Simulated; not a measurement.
# Bands by layer and vacuum level of the (100) face of CsCl-type ZnAg (slab Zn4Ag3), part 3 of 4

Wanted: the bands by layer, the work function or ionisation potential, and valence spectra of the (100) face of CsCl-type ZnAg (slab Zn4Ag3). Spin–orbit coupling is left out of the bands unless a step names it.

DFT, LDA, plane-wave PAW, default files, scalar-relativistic.

So far, work function, upper face (eV): step 3 (relaxing the atoms) 3.98; step 4 (layer-resolved bands, DOS and potential) 4.06.

## Step 5: Core holes

System of this step: Zn4Ag3. The cell holds 28 atoms: 16 Zn and 12 Ag. Cell: a = 6.312 Å, b = 6.312 Å, c = 25.468 Å, α = 90.0°, β = 90.0°, γ = 90.0°. It derives from ZnAg. How the cell was made: not stoichiometric; both faces alike. Regions: L1, 4 atoms (4 Zn); L2, 4 atoms (4 Ag); L3, 4 atoms (4 Zn); mid, 4 atoms (4 Ag); rest, 12 atoms (8 Zn and 4 Ag). Vacuum lies along c.

XPS shifts tell sites apart. Each chosen atom gets a core hole in a self-consistent pass of its own, in a cell repeated 2×2×1 to part the hole from its images.

Contents of input.yaml:

```yaml
crystal:
  lattice:
    - [6.312, 0.0, 0.0]
    - [0.0, 6.312, 0.0]
    - [0.0, 0.0, 25.468]
  atoms:
    - { symbol: Zn, position: [0.25, 0.25, 0.6719598992] }
    - { symbol: Zn, position: [0.25, 0.75, 0.6719598992] }
    - { symbol: Zn, position: [0.75, 0.25, 0.6719598992] }
    - { symbol: Zn, position: [0.75, 0.75, 0.6719598992] }
    - { symbol: Ag, position: [0.5, 0.5, 0.6211665195] }
    - { symbol: Ag, position: [0.5, 1.0, 0.6211665195] }
    - { symbol: Ag, position: [1.0, 0.5, 0.6211665195] }
    - { symbol: Ag, position: [1.0, 1.0, 0.6211665195] }
    - { symbol: Zn, position: [0.25, 0.25, 0.561960107] }
    - { symbol: Zn, position: [0.25, 0.75, 0.561960107] }
    - { symbol: Zn, position: [0.75, 0.25, 0.561960107] }
    - { symbol: Zn, position: [0.75, 0.75, 0.561960107] }
    - { symbol: Ag, position: [0.5, 0.5, 0.5] }
    - { symbol: Ag, position: [0.5, 1.0, 0.5] }
    - { symbol: Ag, position: [1.0, 0.5, 0.5] }
    - { symbol: Ag, position: [1.0, 1.0, 0.5] }
    - { symbol: Zn, position: [0.25, 0.25, 0.438039893] }
    - { symbol: Zn, position: [0.25, 0.75, 0.438039893] }
    - { symbol: Zn, position: [0.75, 0.25, 0.438039893] }
    - { symbol: Zn, position: [0.75, 0.75, 0.438039893] }
    - { symbol: Ag, position: [0.5, 0.5, 0.3788334805] }
    - { symbol: Ag, position: [0.5, 1.0, 0.3788334805] }
    - { symbol: Ag, position: [1.0, 0.5, 0.3788334805] }
    - { symbol: Ag, position: [1.0, 1.0, 0.3788334805] }
    - { symbol: Zn, position: [0.25, 0.25, 0.3280401008] }
    - { symbol: Zn, position: [0.25, 0.75, 0.3280401008] }
    - { symbol: Zn, position: [0.75, 0.25, 0.3280401008] }
    - { symbol: Zn, position: [0.75, 0.75, 0.3280401008] }
kpoints:
  mp_grid: { grid: [6, 6, 1] }
scf:
  occupations: { method: fermi_dirac, width: 0.05 }
  n_extra_bands: 8
hamiltonian:
  xc: lda
  pseudopotentials: { kind: paw }
output:
  forces: true
  write_potential: true
  volumetric_format: []
  core_levels:
    shells: { Zn: "2p", Ag: "3d" }
    counted_from: fermi_level
    add_spin: false
```

Command:

```console
$ dft run input.yaml --threads 2 --pin off --max-ram 6144MiB --backend cpu --events-out ev --progress --plain --runs-dir out
```

Numbers of over 12 decimals in the logs are rounded to 6 here.

Log:

```text
[...]
Crystal: 28 atoms, lattice volume = 1014.679 Å³
Basis set: ecut = 420 eV, 19841 PW (Γ)
Bands: 218, of which v1, the nominal top of the filled ones, is band 210 counted from 1 (209 counted from 0)
Symmetry: 64 space group operations
[...]
k-points: 10 of 36
[...]
SCF iter   1: F=—  HF=-141432.305926 eV  |F-HF|=—  |Δ(HF+E_count)|=         —  Δρ=7.22e-3  dr2=4.62e-1  ethr=1.77e-3  ⟨swp⟩=7.1  Hψ=10228  notcnv=0
[...]
SCF iter   8: F=-141432.206681 eV  HF=-141432.206681 eV  |F-HF|=1.86e-8  |Δ(HF+E_count)|=   1.98e-7  Δρ=2.90e-6  dr2=5.21e-8  ethr=2.38e-11  ⟨swp⟩=12.5  Hψ=21192  notcnv=0
SCF 1 converged in 8 iterations: F = -141432.206681 eV  dr2 = 5.21e-8
[...]
── core hole 1/4: 2p of Zn 0 ──
── 2p of Zn 0: 1024.987 eV over the cell without the hole, in 11 iterations ──
── core hole 2/4: 3d of Ag 4 ──
── 3d of Ag 4: 368.990 eV over the cell without the hole, in 11 iterations ──
── core hole 3/4: 2p of Zn 8 ──
── 2p of Zn 8: 1025.114 eV over the cell without the hole, in 11 iterations ──
── core hole 4/4: 3d of Ag 12 ──
── 3d of Ag 12: 368.728 eV over the cell without the hole, in 11 iterations ──
SCF converged after 8 iterations
Free energy (F): -141432.206681 eV
[...]
Internal energy: -141432.155108 eV  (E = F + TS)
E sigma→0 (E₀):  -141432.180895 eV
Entropy (-TS):   -0.051573 eV (-1.842 meV/atom)
Fermi energy:    3.829781 eV
[...]
--- Forces (eV/Å), atoms counted from 1 ---
  atom   1  Zn     0.00000000     0.00000000    -0.02080187
  atom   2  Zn     0.00000000     0.00000000    -0.02080187
  atom   3  Zn     0.00000000     0.00000000    -0.02080187
  atom   4  Zn     0.00000000     0.00000000    -0.02080187
  atom   5  Ag    -0.00000000    -0.00000000     0.01033852
  atom   6  Ag    -0.00000000    -0.00000000     0.01033852
  atom   7  Ag     0.00000000    -0.00000000     0.01033852
  atom   8  Ag     0.00000000    -0.00000000     0.01033852
  atom   9  Zn     0.00000000     0.00000000    -0.43232631
  atom  10  Zn     0.00000000     0.00000000    -0.43232631
  atom  11  Zn    -0.00000000     0.00000000    -0.43232631
  atom  12  Zn    -0.00000000     0.00000000    -0.43232631
  atom  13  Ag     0.00000000    -0.00000000     0.00000000
  atom  14  Ag     0.00000000    -0.00000000     0.00000000
  atom  15  Ag     0.00000000    -0.00000000    -0.00000000
  atom  16  Ag     0.00000000    -0.00000000    -0.00000000
  atom  17  Zn     0.00000000     0.00000000     0.43232631
  atom  18  Zn     0.00000000     0.00000000     0.43232631
  atom  19  Zn    -0.00000000     0.00000000     0.43232631
  atom  20  Zn    -0.00000000     0.00000000     0.43232631
  atom  21  Ag     0.00000000    -0.00000000    -0.01033852
  atom  22  Ag     0.00000000    -0.00000000    -0.01033852
  atom  23  Ag     0.00000000    -0.00000000    -0.01033852
  atom  24  Ag     0.00000000    -0.00000000    -0.01033852
  atom  25  Zn    -0.00000000     0.00000000     0.02080187
  atom  26  Zn    -0.00000000     0.00000000     0.02080187
  atom  27  Zn     0.00000000     0.00000000     0.02080187
  atom  28  Zn     0.00000000     0.00000000     0.02080187
  max |Σ_I F_I| component: 5.55e-17 eV/Å
--- Band table (eV; the first three rows and the last of 10) ---
  k-point 0: bands = [... 206 lower, 2.3084, 2.6988, 2.6988, 3.4786, 3.4786, 4.0873, 4.2128, 4.2128, ... 4 higher]
  k-point 1: bands = [... 206 lower, 2.3669, 2.9073, 2.9548, 3.0205, 3.1042, 4.1893, 4.2729, 4.4671, ... 4 higher]
  k-point 2: bands = [... 206 lower, 2.8032, 2.9317, 3.3633, 3.5137, 3.5748, 3.6292, 4.1850, 4.4400, ... 4 higher]
  k-point 9: bands = [... 206 lower, 3.9438, 3.9438, 5.3860, 5.3860, 5.3860, 5.3860, 5.8850, 5.8850, ... 4 higher]
--- Core levels from the Fermi level (as output.core_levels.counted_from types it; a hole's nearest image at 6.3 Å) ---
  the holes have no spin, as output.core_levels.add_spin types it
  atom         alike  shell      binding/eV   shift/eV difference/eV images/eV   SCF
  Zn 0             8     2p        1024.987     +0.000      1024.987         –    11
  Ag 4             8     3d         368.990     +0.000       368.990         –    11
  Zn 8             8     2p        1025.114     +0.127      1025.114         –    11
  Ag 12            4     3d         368.728     -0.262       368.728         –    11
  the dataset of Zn with a 2p hole: scattering error 0.008 eV; free atom: scalar-relativistic, large and small components
  the two lines of Zn's 2p: 2p1/2 +15.578 eV and 2p3/2 -7.789 eV off its levels, 1 : 2 in strength
  the dataset of Ag with a 3d hole: scattering error 0.007 eV; free atom: scalar-relativistic, large and small components
  the two lines of Ag's 3d: 3d3/2 +3.608 eV and 3d5/2 -2.405 eV off its levels, 2 : 3 in strength
```

The job ended after 16 min (2 threads of Arm Neoverse V1, shared host; peak memory 3.5 GiB).

This step gave:

```yaml
free_energy: -141432.2067 eV
energy_at_zero_smearing: -141432.1809 eV
smearing_term_ts: 0.05157 eV
symmetry_operations: 64
work_function_upper_face: 4.059 eV
work_function_lower_face: 4.059 eV
```

Levels are total-energy differences with one electron taken from the core. The electron goes to the Fermi level, so the difference is a binding energy from E_F. The hole's nearest image is 6.3 Å away, and the holes carry no spin, so absolute levels are rough.

```tsv
atom	region	shell	level (eV)	shift (eV)	potential at nucleus, shift (V)	j lines (eV)	doubts
Zn1	layer 1	2p	1024.99	-0.13	-0.17	1040.56 / 1017.20	-
Ag5	layer 2	3d	368.99	+0.26	+0.26	372.60 / 366.58	-
Zn9	layer 3	2p	1025.11	+0.00	+0.00	1040.69 / 1017.32	-
Ag13	middle	3d	368.73	+0.00	+0.00	372.34 / 366.32	-
```

Levels of p, d and f shells are means over their two j lines, weighted by degeneracy; the splitting comes from the atom's own solve. Shifts count from the last listed atom of each element. A higher potential at the nucleus binds core electrons more tightly, so that column is a rough initial-state shift.

The Zn 2p3/2 lines of the listed atoms alone (other atoms of the cell aren't counted), as Gaussians 0.5 eV wide, no depth weighting. Table of intensity by Zn 2p3/2 level; read off at these points:

```tsv
Zn 2p3/2 level (eV)	intensity (%)
1016.30	0.00729
1016.40	0.0490
1016.50	0.264
1016.60	1.15
1016.70	4.04
1016.80	11.5
1016.90	26.6
1017.00	50.1
1017.10	76.9
1017.20	96.3
1017.27	99.9
1017.30	98.5
1017.40	82.4
1017.50	56.2
1017.60	31.3
1017.70	14.2
1017.80	5.23
1017.90	1.56
1018.00	0.375
1018.10	0.0735
1018.20	0.0115
1018.30	0.00145
```

The Ag 3d lines of the listed atoms alone (other atoms of the cell aren't counted), as Gaussians 0.8 eV wide, no depth weighting. Table of intensity by Ag 3d level; read off at these points:

```tsv
Ag 3d level (eV)	intensity (%)
365.000	0.0290
365.250	0.391
365.500	3.21
365.750	15.6
366.000	46.5
366.250	85.7
366.453	100.0
366.500	99.1
366.750	72.3
367.000	32.9
367.250	9.27
367.500	1.56
367.750	0.161
368.000	0.00959
368.250	3.4e-4
368.500	0
368.750	0
369.000	0
369.250	0
369.500	0
369.750	0
370.000	0
370.250	0
370.500	0
370.750	6.9e-4
371.000	0.0165
371.250	0.233
371.500	1.93
371.750	9.72
372.000	29.6
372.250	55.9
372.468	66.7
372.500	66.3
372.750	49.6
373.000	23.2
373.250	6.67
373.500	1.17
373.750	0.121
374.000	0.00761
```

(Part 3 of 4 ends here.)

[Logs are printed without paths, hosts, clocks, repeated set-up lines and the standing remarks that a program may print on its own settings, such as how far it seeks lower states.]

[Hosts, paths, dates, database ids (printed as entryN), source tags and the programs' standing remarks are cut or masked in the printed files.]

[Maps of the electrostatic potential energy from the program leave out the sawtooth potential of an applied field or a dipole correction, so their vacuum need not be flat; work functions include it.]
